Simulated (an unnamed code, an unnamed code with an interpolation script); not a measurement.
Rows from a G0W0 calculation on MoSe2 (P6_3/mmc) (unnamed code; G0W0 on LDA, plane waves, PAW; PAW set soft_1; 6×6×2 mesh, 503 empty bands, screening to 150 eV, PAW set soft_1 files), in eV. Spin-orbit coupling is left out.

The database entry behind the starting cell has ideal inner coordinates that were not refined, so it need not match the best structure at ambient conditions.

```
row                      k  band   start       Σx  Σc at the solution      Vxc
  A                      Γ    v1  11.945  -19.634               0.297  -19.435
  B                      Γ    c1  14.336  -13.838              -4.293  -18.546
  C  (0.167, 0.167, 0.000)    c1  12.778  -13.250              -3.891  -17.559
  D                      Γ    v2  11.080  -17.985               1.467  -16.198
  E  (0.167, 0.167, 0.000)    v1  10.648  -18.536               1.568  -16.712
  F  (0.167, 0.167, 0.000)    c2  13.538  -14.122              -4.492  -19.200
```

Work out each quasiparticle level and how far it moved.

The quasiparticle equation reads E = start + Σx + Σc(E) − Vxc.

| row | E (eV) | shift (eV) |
| --- | --- | --- |
| A | 12.043 | +0.098 |
| B | 14.750 | +0.414 |
| C | 13.195 | +0.418 |
| D | 10.760 | −0.320 |
| E | 10.391 | −0.257 |
| F | 14.124 | +0.586 |

The gap over the computed points goes from 0.83 eV to 1.15 eV.

Limits: not at the basis limit; no spin-orbit coupling; coarse k mesh.

The run (unnamed code, G0W0, LDA, MoSe2, 6 atoms, k-mesh 6×6×2, cutoff 420 eV, 503 empty bands, screening cutoff 150 eV, contour deformation) took 49 s on 1 × NVIDIA H100 80GB HBM3 (shared by up to 6 runs) with 3 threads of AMD EPYC 7R13 (Zen 3), shared host.

[Paths, hosts, dates, memory and timing lines, banners, echoed tables and standing remarks are left out of the program output.]

[Logs are printed without paths, hosts, clocks, repeated set-up lines and the standing remarks that a program may print on its own settings, such as how far it seeks lower states.]

[Runs of the session that timed out or met a known fault of the program may be left out.]

[Hosts, paths, dates, database ids (printed as entryN), source tags and the programs' standing remarks are cut or masked in the printed files.]
